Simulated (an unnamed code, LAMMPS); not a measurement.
# Glassy 73GeO2-27Al2O3 (mol %) (117 atoms): a short ab initio trajectory

Aim: follow glassy 73GeO2-27Al2O3 (mol %) (117 atoms) for a short time with forces from DFT, then look at structure and electrons in the last frame.

Method: Kohn-Sham DFT, LDA, PAW (set soft_2), plane waves, in the unnamed code.

### Step 1. The starting structure

The cell holds 117 atoms: 24 Ge, 18 Al and 75 O. Cell: a = 11.752 Å, b = 11.752 Å, c = 11.752 Å, α = 90.0°, β = 90.0°, γ = 90.0°. 117 atoms (24 Ge, 18 Al, 75 O) placed at random at 3.46 g/cm³, melted at 4000 K for 10 ps at fixed volume with the Morse and Coulomb pair potential with partial charges (Pedone, Malavasi, Menziani, Cormack and Segre, J. Phys. Chem. B 110, 11780 (2006)). Quenched from 4000 K to 300 K at 10 K/ps and fixed volume, held 10 ps at zero pressure.

Limits known from the start: The quench rate of 10 K/ps far exceeds what a furnace or splat quench reaches, so expect more defects and frozen-in strain than in a real sample. The network of bonds at the start is that of the classical potential that made the cell. Only the Γ point is sampled, in a cell whose shortest periodic width is 12 Å.

### Step 2. The classical run that made the cell

A classical potential makes the cell.

This step: classical MD, Morse and Coulomb pair potential with partial charges (Pedone, Malavasi, Menziani, Cormack and Segre, J. Phys. Chem. B 110, 11780 (2006)) (LAMMPS 22 Jul 2025 - Update 4).

File in.lmp:

```
# melt-quench of Ge24Al18O75
units metal
atom_style charge
boundary p p p
region box block 0 11.8026 0 11.8026 0 11.8026
create_box 3 box
mass 1 72.6300   # Ge
mass 2 26.9815   # Al
mass 3 15.9990   # O
create_atoms 1 random 24 562611 NULL overlap 1.5 maxtry 2000
create_atoms 2 random 18 562618 NULL overlap 1.5 maxtry 2000
create_atoms 3 random 75 562625 NULL overlap 1.5 maxtry 2000
pair_style hybrid/overlay pedone 5.5 coul/long 8.0
pair_coeff * * coul/long
pair_coeff 1 3 pedone 0.158118 2.294230 2.261313 5   # Ge-O
pair_coeff 2 3 pedone 0.361581 1.900442 2.164818 0.9   # Al-O
pair_coeff 3 3 pedone 0.042395 1.379316 3.618701 22   # O-O
set type 1 charge 2.4
set type 2 charge 1.8
set type 3 charge -1.2
kspace_style pppm 1.0e-4
neigh_modify delay 0 every 1 check yes
thermo_style custom step time temp pe press density
thermo_modify norm yes
timestep 0.002
thermo 100
min_style cg
minimize 1e-4 1e-4 200 2000
reset_timestep 0
velocity all create 4000 562612 mom yes dist gaussian
fix lim all nve/limit 0.05
fix lan all langevin 4000 4000 0.2 562613 zero yes
thermo 500
run 1000 post no
# [... 7 lines left out ...]
fix md all nvt temp 4000 300 0.2
run 185000 post no
unfix md
thermo 1666
fix md all npt temp 300 300 0.2 iso 0 0 2
run 5000 post no
unfix md
write_dump all custom glass.dump id type xs ys zs modify sort id
```

Run with:

```sh
> lmp -in in.lmp -log none -nocite
```

The program printed:

```text
LAMMPS (22 Jul 2025 - Update 4)
Created orthogonal box = (0 0 0) to (11.8026 11.8026 11.8026)
Created 24 atoms
Created 18 atoms
Created 75 atoms
PPPM initialization ...
  G vector (1/distance) = 0.37501971
  grid = 12 12 12
  estimated relative force accuracy = 8.5505304e-05
   Step          Time           Temp          PotEng         Press         Density
         0   0              0              0.30920782     665432.73      3.4629562
        93   0.186          0             -15.155533     -18219.439      3.4629562
Minimization stats:
  Stopping criterion = energy tolerance
  Energy initial, next-to-last, final =
     0.309207817745889  -15.1540715102521  -15.1555332187476
  Force two-norm initial, final = 370.34482 3.0086636
  Iterations, force evaluations = 93 126
   Step          Time           Temp          PotEng         Press         Density
[... 7 lines left out ...]
      2499   4.998          4034.9235     -14.632838      542.58217      3.4629562
      3332   6.664          4493.464      -14.561984      20563.847      3.4629562
      4165   8.33           4243.4895     -14.691465      16460.375      3.4629562
      4998   9.996          4000.3484     -14.608191      16439.307      3.4629562
      5831   11.662         3669.6985     -14.555705      5110.2621      3.4629562
[... 1 line left out ...]
   Step          Time           Temp          PotEng         Press         Density
[... 12 lines left out ...]
   Step          Time           Temp          PotEng         Press         Density
[... 1 line left out ...]
    191590   383.18         299.50992     -15.323719      5502.4348      3.5060342
    193256   386.512        321.16178     -15.324322      5937.1322      3.5381136
    194922   389.844        299.305       -15.325441     -5709.2481      3.5041116
    196000   392            276.95592     -15.324149      1107.3738      3.5076518
```

### Step 3. Dynamics started at 400 K

A Nosé–Hoover thermostat steers the temperature while disturbing the dynamics little. The time step is 1.0 fs.

File input.yaml:

```yaml
crystal:
  lattice:
    - [11.75225, 0.0, 0.0]
    - [0.0, 11.75225, 0.0]
    - [0.0, 0.0, 11.75225]
  atoms:
    - { symbol: Ge, position: [0.36902, 0.35407, 0.51785] }
    - { symbol: Ge, position: [0.06504, 0.27237, 0.34527] }
    - { symbol: Ge, position: [0.30016, 0.91776, 0.75755] }
    - { symbol: Ge, position: [0.32589, 0.20748, 0.75913] }
    - { symbol: Ge, position: [0.54467, 0.6708, 0.7107] }
    - { symbol: Ge, position: [0.26086, 0.79986, 0.51054] }
    - { symbol: Ge, position: [0.65656, 0.92307, 0.71979] }
    - { symbol: Ge, position: [0.90302, 0.16325, 0.13207] }
    - { symbol: Ge, position: [0.62281, 0.49663, 0.50228] }
    - { symbol: Ge, position: [0.94775, 0.90395, 0.16216] }
    - { symbol: Ge, position: [0.64847, 0.1763, 0.2738] }
    - { symbol: Ge, position: [0.44441, 0.53794, 0.10721] }
    - { symbol: Ge, position: [0.26492, 0.57655, 0.65421] }
    - { symbol: Ge, position: [0.651, 0.71986, 0.3436] }
    - { symbol: Ge, position: [0.21685, 0.56277, 0.93746] }
    - { symbol: Ge, position: [0.95484, 0.1184, 0.63379] }
    - { symbol: Ge, position: [0.70782, 0.78093, 0.06745] }
    - { symbol: Ge, position: [0.94181, 0.52555, 0.70026] }
    - { symbol: Ge, position: [0.92018, 0.663, 0.4461] }
    - { symbol: Ge, position: [0.5974, 0.28895, 0.77799] }
    - { symbol: Ge, position: [0.87829, 0.95548, 0.85619] }
    - { symbol: Ge, position: [0.64424, 0.52057, 0.91579] }
    - { symbol: Ge, position: [0.69701, 0.14947, 0.55832] }
    - { symbol: Ge, position: [0.02388, 0.92907, 0.42965] }
    - { symbol: Al, position: [0.46712, 0.09576, 0.12007] }
    - { symbol: Al, position: [0.1027, 0.33672, 0.72248] }
    - { symbol: Al, position: [0.49896, 0.9618, 0.33326] }
    - { symbol: Al, position: [0.37691, 0.74524, 0.26202] }
    - { symbol: Al, position: [0.85449, 0.32344, 0.88394] }
    - { symbol: Al, position: [0.49853, 0.94425, 0.93797] }
    - { symbol: Al, position: [0.67734, 0.10355, 0.93546] }
    - { symbol: Al, position: [0.02963, 0.51532, 0.2234] }
    - { symbol: Al, position: [0.2466, 0.05385, 0.35008] }
    - { symbol: Al, position: [0.41238, 0.2983, 0.24858] }
    - { symbol: Al, position: [0.11831, 0.3119, 0.94662] }
    - { symbol: Al, position: [0.21986, 0.43556, 0.16427] }
    - { symbol: Al, position: [0.11154, 0.83248, 0.91751] }
    - { symbol: Al, position: [0.88408, 0.57585, 0.97944] }
    - { symbol: Al, position: [0.86471, 0.35666, 0.54125] }
    - { symbol: Al, position: [0.14111, 0.71003, 0.12888] }
    - { symbol: Al, position: [0.14201, 0.06591, 0.08007] }
    - { symbol: Al, position: [0.30318, 0.91693, 0.12365] }
    - { symbol: O, position: [0.80815, 0.03996, 0.94882] }
    - { symbol: O, position: [0.16962, 0.4352, 0.00898] }
    - { symbol: O, position: [0.39115, 0.99614, 0.03451] }
    - { symbol: O, position: [0.4584, 0.24187, 0.82265] }
    - { symbol: O, position: [0.84027, 0.19177, 0.5736] }
    - { symbol: O, position: [0.21486, 0.02206, 0.20893] }
    - { symbol: O, position: [0.26186, 0.78502, 0.15797] }
    - { symbol: O, position: [0.15725, 0.16624, 0.38287] }
    - { symbol: O, position: [0.14711, 0.6917, 0.97173] }
    - { symbol: O, position: [0.59781, 0.64279, 0.84176] }
    - { symbol: O, position: [0.56374, 0.29135, 0.25209] }
    - { symbol: O, position: [0.93522, 0.05327, 0.7635] }
    - { symbol: O, position: [0.30001, 0.06743, 0.76671] }
    - { symbol: O, position: [0.11704, 0.38652, 0.25308] }
    - { symbol: O, position: [0.5831, 0.85706, 0.37889] }
    - { symbol: O, position: [0.9901, 0.79107, 0.45324] }
    - { symbol: O, position: [0.56991, 0.50624, 0.04309] }
    - { symbol: O, position: [0.69229, 0.02316, 0.62348] }
    - { symbol: O, position: [0.98902, 0.03747, 0.10674] }
    - { symbol: O, position: [0.38284, 0.03212, 0.38811] }
    - { symbol: O, position: [0.41167, 0.87382, 0.84217] }
    - { symbol: O, position: [0.00565, 0.34013, 0.84978] }
    - { symbol: O, position: [0.96148, 0.53357, 0.09418] }
    - { symbol: O, position: [0.13344, 0.19361, 0.01411] }
    - { symbol: O, position: [0.5716, 0.1126, 0.02677] }
    - { symbol: O, position: [0.97922, 0.87516, 0.92098] }
    - { symbol: O, position: [0.71435, 0.23881, 0.85576] }
    - { symbol: O, position: [0.37088, 0.19143, 0.16194] }
    - { symbol: O, position: [0.17908, 0.85471, 0.79774] }
    - { symbol: O, position: [0.89068, 0.2534, 0.02301] }
    - { symbol: O, position: [0.96067, 0.95552, 0.30031] }
    - { symbol: O, position: [0.97338, 0.22322, 0.24401] }
    - { symbol: O, position: [0.05949, 0.22412, 0.65362] }
    - { symbol: O, position: [0.03276, 0.78665, 0.15584] }
    - { symbol: O, position: [0.35269, 0.31288, 0.37872] }
    - { symbol: O, position: [0.93042, 0.58719, 0.8316] }
    [... 33 atom lines left out ...]
    - { symbol: O, position: [0.74976, 0.42796, 0.498] }
    - { symbol: O, position: [0.42533, 0.62094, 0.22239] }
    - { symbol: O, position: [0.5796, 0.80682, 0.67989] }
    - { symbol: O, position: [0.34506, 0.57382, 0.00375] }
    - { symbol: O, position: [0.36432, 0.41925, 0.16639] }
    - { symbol: O, position: [0.07143, 0.46981, 0.67099] }
kpoints:
  mp_grid: { grid: [1, 1, 1] }
hamiltonian:
  xc: lda
scf:
  occupations: { method: fixed }
output:
  forces: true
md:
  timestep: 1.0
  n_steps: 102
  ensemble: nvt_nose_hoover
  temperature: 400
  initial_velocities: maxwell_boltzmann
  seed: 4798
```

Run with:

```sh
> dft run input.yaml --threads 4 --pin off --max-ram 8192MiB --backend cpu --events-out ev --progress --plain --runs-dir out
```

The program printed:

```text
Warning: md: disabling space-group detection — thermal motion breaks the input geometry's symmetry, so no spatial operation reduces the k-mesh or symmetrises the density; time reversal is kept, so that k and −k are solved as one point where they differ and the mesh holds both, and exact exchange and, on two spinor components, a DFT+U term hold to it where the run has them: [...]
Engine: dft, aarch64-unknown-linux-gnu
Pseudopotentials: kind: paw
Pseudopotential: Ge, paw, valence charge 14, recommended cutoff 420 eV (normal), Ge.paw
Pseudopotential: Al, paw, valence charge 3, recommended cutoff 420 eV (normal), Al.paw
Pseudopotential: O, paw, valence charge 6, recommended cutoff 420 eV (normal), O.paw
[... 3 lines on functional and potentials left out ...]
Crystal: 117 atoms, lattice volume = 1623.166 Å³
Basis set: ecut = 420 eV, 31559 PW (Γ)
Bands: 537, of which v1, the nominal top of the filled ones, is band 420 counted from 1 (419 counted from 0)
Symmetry: 1 space group operations
k-points: 1
[... 10 lines on functional and potentials left out ...]
Initial density: superposition of atomic densities (neutral atoms: chi_scale 0, normalization atom), corrected by the library's trained network
Initial wavefunctions: pseudopotential atomic-orbital guess
Functional: x = slater, c = lda
SCF iter   1: F=—  HF=-152095.328357 eV  |F-HF|=—  |Δ(HF+E_count)|=         —  Δρ=1.44e-2  dr2=3.08e0  ethr=1.77e-3  ⟨swp⟩=5.0  Hψ=1639  notcnv=0  defer=114
preconditioner: auto → Resta (q_TF=auto, 2.445 Å⁻¹)  ε∞=2.9  [insulator: Δε(μ)=2.083 eV  Ē_g=19.553 eV  n_scr=388 (ndim 8)  ℏωp=26.7 eV  f_vac=0.192  ε∞_Penn≈2.9]
SCF iter   2: F=—  HF=-152094.439164 eV  |F-HF|=—  |Δ(HF+E_count)|=   8.89e-1  Δρ=3.74e-3  dr2=9.18e-2  ethr=3.67e-4  ⟨swp⟩=2.0  Hψ=783  notcnv=0  defer=115
SCF iter   3: F=—  HF=-152094.411689 eV  |F-HF|=—  |Δ(HF+E_count)|=   2.75e-2  Δρ=1.61e-3  dr2=3.06e-2  ethr=1.09e-5  ⟨swp⟩=2.0  Hψ=671  notcnv=0  defer=115
SCF iter   4: F=—  HF=-152094.406551 eV  |F-HF|=—  |Δ(HF+E_count)|=   5.14e-3  Δρ=9.54e-4  dr2=1.13e-2  ethr=3.65e-6  ⟨swp⟩=2.0  Hψ=847  notcnv=0  defer=115
SCF iter   5: F=—  HF=-152094.402503 eV  |F-HF|=—  |Δ(HF+E_count)|=   4.05e-3  Δρ=1.84e-4  dr2=5.97e-4  ethr=1.34e-6  ⟨swp⟩=2.0  Hψ=847  notcnv=0  defer=115
SCF iter   6: F=—  HF=-152094.402397 eV  |F-HF|=—  |Δ(HF+E_count)|=   1.06e-4  Δρ=7.35e-5  dr2=1.03e-4  ethr=7.11e-8  ⟨swp⟩=2.0  Hψ=845  notcnv=0  defer=113
SCF iter   7: F=—  HF=-152094.402407 eV  |F-HF|=—  |Δ(HF+E_count)|=   1.01e-5  Δρ=1.81e-5  dr2=6.54e-6  ethr=1.23e-8  ⟨swp⟩=2.0  Hψ=662  notcnv=0  defer=112
SCF iter   8: F=—  HF=-152094.402380 eV  |F-HF|=—  |Δ(HF+E_count)|=   2.69e-5  Δρ=1.30e-5  dr2=2.50e-6  ethr=7.78e-10  ⟨swp⟩=2.0  Hψ=819  notcnv=0  defer=112
SCF iter   9: F=—  HF=-152094.402380 eV  |F-HF|=—  |Δ(HF+E_count)|=   2.87e-8  Δρ=3.20e-6  dr2=1.96e-7  ethr=2.97e-10  ⟨swp⟩=2.0  Hψ=707  notcnv=0  defer=112
SCF iter  10: F=-152094.402381 eV  HF=-152094.402381 eV  |F-HF|=7.83e-9  |Δ(HF+E_count)|=   1.46e-7  Δρ=1.64e-6  dr2=4.17e-8  ethr=1.19e-11  ⟨swp⟩=4.0  Hψ=1493  notcnv=0
SCF 1 converged in 10 iterations: F = -152094.402381 eV  dr2 = 4.17e-8
  greatest PAW one-centre occupation: 0.999 electrons in one spin orbital (limit 2), on the Ge atom at site 9 (counted from 0), in its partial waves of l = 2
md step     0: t =     0.00 fs  T =   400.0 K  F+E_penalty+E_count = -152094.40238052 eV  E_kin = 5.997664 eV  conserved = -152088.40471657 eV  (10 SCF iters)
[...]
md step     1: t =     1.00 fs  T =   398.3 K  F+E_penalty+E_count = -152094.37641075 eV  E_kin = 5.971828 eV  conserved = -152088.40458342 eV  (8 SCF iters)
[...]
md step     2: t =     2.00 fs  T =   400.0 K  F+E_penalty+E_count = -152094.40238034 eV  E_kin = 5.997675 eV  conserved = -152088.40471003 eV  (8 SCF iters)
md step     3: t =     3.00 fs  T =   405.0 K  F+E_penalty+E_count = -152094.47844648 eV  E_kin = 6.073369 eV  conserved = -152088.40508635 eV  (8 SCF iters)
md step     4: t =     4.00 fs  T =   413.0 K  F+E_penalty+E_count = -152094.59877605 eV  E_kin = 6.193105 eV  conserved = -152088.40566624 eV  (8 SCF iters)
md step     5: t =     5.00 fs  T =   423.4 K  F+E_penalty+E_count = -152094.75428201 eV  E_kin = 6.347846 eV  conserved = -152088.40637527 eV  (4 SCF iters)
md step     6: t =     6.00 fs  T =   435.3 K  F+E_penalty+E_count = -152094.93378255 eV  E_kin = 6.526464 eV  conserved = -152088.40712509 eV  (3 SCF iters)
md step     7: t =     7.00 fs  T =   448.0 K  F+E_penalty+E_count = -152095.12540743 eV  E_kin = 6.717135 eV  conserved = -152088.40782496 eV  (3 SCF iters)
md step     8: t =     8.00 fs  T =   460.8 K  F+E_penalty+E_count = -152095.31800251 eV  E_kin = 6.908726 eV  conserved = -152088.40840373 eV  (4 SCF iters)
md step     9: t =     9.00 fs  T =   473.0 K  F+E_penalty+E_count = -152095.50228845 eV  E_kin = 7.091946 eV  conserved = -152088.40881934 eV  (3 SCF iters)
md step    10: t =    10.00 fs  T =   484.2 K  F+E_penalty+E_count = -152095.67159736 eV  E_kin = 7.260091 eV  conserved = -152088.40905476 eV  (8 SCF iters)
md step    11: t =    11.00 fs  T =   494.1 K  F+E_penalty+E_count = -152095.82211709 eV  E_kin = 7.409286 eV  conserved = -152088.40912130 eV  (4 SCF iters)
md step    12: t =    12.00 fs  T =   502.7 K  F+E_penalty+E_count = -152095.95267629 eV  E_kin = 7.538275 eV  conserved = -152088.40905623 eV  (4 SCF iters)
md step    13: t =    13.00 fs  T =   510.1 K  F+E_penalty+E_count = -152096.06416645 eV  E_kin = 7.647856 eV  conserved = -152088.40891265 eV  (3 SCF iters)
md step    14: t =    14.00 fs  T =   516.2 K  F+E_penalty+E_count = -152096.15873404 eV  E_kin = 7.740079 eV  conserved = -152088.40875156 eV  (3 SCF iters)
md step    15: t =    15.00 fs  T =   521.4 K  F+E_penalty+E_count = -152096.23890856 eV  E_kin = 7.817401 eV  conserved = -152088.40861551 eV  (4 SCF iters)
md step    16: t =    16.00 fs  T =   525.7 K  F+E_penalty+E_count = -152096.30683139 eV  E_kin = 7.881912 eV  conserved = -152088.40853142 eV  (4 SCF iters)
md step    17: t =    17.00 fs  T =   529.2 K  F+E_penalty+E_count = -152096.36374397 eV  E_kin = 7.934814 eV  conserved = -152088.40851681 eV  (3 SCF iters)
md step    18: t =    18.00 fs  T =   532.0 K  F+E_penalty+E_count = -152096.40982726 eV  E_kin = 7.976287 eV  conserved = -152088.40855748 eV  (4 SCF iters)
md step    19: t =    19.00 fs  T =   533.9 K  F+E_penalty+E_count = -152096.44437259 eV  E_kin = 8.005641 eV  conserved = -152088.40862391 eV  (3 SCF iters)
md step    20: t =    20.00 fs  T =   535.0 K  F+E_penalty+E_count = -152096.46616249 eV  E_kin = 8.021679 eV  conserved = -152088.40869068 eV  (9 SCF iters)
md step    21: t =    21.00 fs  T =   535.1 K  F+E_penalty+E_count = -152096.47388073 eV  E_kin = 8.023106 eV  conserved = -152088.40873885 eV  (4 SCF iters)
md step    22: t =    22.00 fs  T =   534.1 K  F+E_penalty+E_count = -152096.46640724 eV  E_kin = 8.008819 eV  conserved = -152088.40876128 eV  (4 SCF iters)
md step    23: t =    23.00 fs  T =   532.1 K  F+E_penalty+E_count = -152096.44294467 eV  E_kin = 7.978037 eV  conserved = -152088.40875930 eV  (4 SCF iters)
[...]
md step    95: t =    95.00 fs  T =   420.4 K  F+E_penalty+E_count = -152095.76623813 eV  E_kin = 6.303452 eV  conserved = -152088.40766723 eV  (4 SCF iters)
md step    96: t =    96.00 fs  T =   423.7 K  F+E_penalty+E_count = -152095.83010642 eV  E_kin = 6.352911 eV  conserved = -152088.40810926 eV  (3 SCF iters)
md step    97: t =    97.00 fs  T =   427.5 K  F+E_penalty+E_count = -152095.90124461 eV  E_kin = 6.409727 eV  conserved = -152088.40855433 eV  (4 SCF iters)
md step    98: t =    98.00 fs  T =   431.3 K  F+E_penalty+E_count = -152095.97278016 eV  E_kin = 6.467090 eV  conserved = -152088.40892459 eV  (3 SCF iters)
md step    99: t =    99.00 fs  T =   434.8 K  F+E_penalty+E_count = -152096.03904427 eV  E_kin = 6.519389 eV  conserved = -152088.40915897 eV  (3 SCF iters)
md step   100: t =   100.00 fs  T =   437.7 K  F+E_penalty+E_count = -152096.09650766 eV  E_kin = 6.563134 eV  conserved = -152088.40922566 eV  (9 SCF iters)
md step   101: t =   101.00 fs  T =   440.0 K  F+E_penalty+E_count = -152096.14420866 eV  E_kin = 6.597365 eV  conserved = -152088.40913564 eV  (4 SCF iters)
[...]
md step   102: t =   102.00 fs  T =   441.7 K  F+E_penalty+E_count = -152096.18357265 eV  E_kin = 6.623472 eV  conserved = -152088.40893719 eV  (9 SCF iters)
SCF converged after 9 iterations
Free energy (F): -152096.183573 eV
Harris-Foulkes:  -152096.183573 eV  (|F-HF|=5.65e-9)
Internal energy: -152096.183573 eV  (E = F + TS)
E sigma→0 (E₀):  -152096.183573 eV
Fermi energy:    3.469538 eV
--- Per-component energies (eV) ---
  E_band       = -7028.912474
  E_kinetic    = 16247.900578
  E_local      = -113277.870102  (includes V_loc(G=0)·N_el)
  E_nonlocal   = 14237.635080
  E_hartree    = 47763.431192
  E_xc         = -7900.993666
  E_vxc        = -9026.511454  (∫ρ·V_xc dr)
  E_paw        = -65799.077214  (= ΣΔE_a)
  E_vpaw       = -10737.129466  (= ΣTr[D̂ρ^β])
  E_aug_tail   = 0.197042  (compensation charges beyond the density's cutoff)
  E_ewald      = -43421.478320
  E_core_change = 54.071838  (= ΣΔE_core)
  E_smearing   = -0.000000  (= −TS)
  E_closure    = 0.000000  (closes the sum)
  Σ components = -152096.183573   (vs F -152096.183573, Δ=0.00e0)
--- Forces (eV/Å), atoms counted from 1 ---
  atom   1  Ge    -3.02002620     0.62660696    -0.58240944
  atom   2  Ge     1.91025991    -0.08512876    -1.00278415
  atom   3  Ge    -1.09852764    -0.27548238    -2.64636935
  atom   4  Ge     0.81093517     3.41035216    -0.33660992
  atom   5  Ge     4.03211678     1.25429749     1.28935104
  atom   6  Ge    -0.72126871    -0.20944738     0.20220391
  atom   7  Ge    -1.03088193     0.67722166    -0.05082563
  atom   8  Ge    -1.15851523    -0.40660146     1.31618332
  atom   9  Ge     4.02676605     1.47497757    -1.12570631
  atom  10  Ge     1.94612734    -0.72652389     1.25609265
  atom  11  Ge     0.12129860     0.48622357    -2.40194178
  atom  12  Ge    -0.26154039     1.63115869    -0.18249199
  atom  13  Ge    -1.57221008     0.47495286     0.93452294
  atom  14  Ge    -0.37193636    -0.67672090    -0.17165023
[...]
atom 116  O     -0.02431400    -1.18624632     0.57504966
  atom 117  O      0.33789857    -0.75830510    -0.96694161
  max |Σ_I F_I| component: 2.61e-4 eV/Å
--- MD trajectory: 102 steps, t = 0.0 → 102.0 fs ---
  final state: T = 441.7 K   F+E_penalty+E_count = -152096.18357265 eV   E_kin = 6.623472 eV
  conserved energy: peak-to-peak 5.449e-3 eV (4.657e-5 eV/atom) over 102.0 fs
```

The job ended after 25 min (4 threads of Arm Neoverse V1, shared host; peak memory 2.5 GiB).

In the SCF lines HF is the Harris–Foulkes energy and dr2 the Hartree energy of the density residual, in eV; the loop may stop once dr2 is under the threshold and the program's other checks hold. Hψ counts applications of the Hamiltonian.

The program notes that it switched symmetry off.

[end of part 1 of 3]

[Logs are printed without paths, hosts, clocks, repeated set-up lines and the standing remarks that a program may print on its own settings, such as how far it seeks lower states.]

[Hosts, paths, dates, database ids (printed as entryN), source tags and the programs' standing remarks are cut or masked in the printed files.]
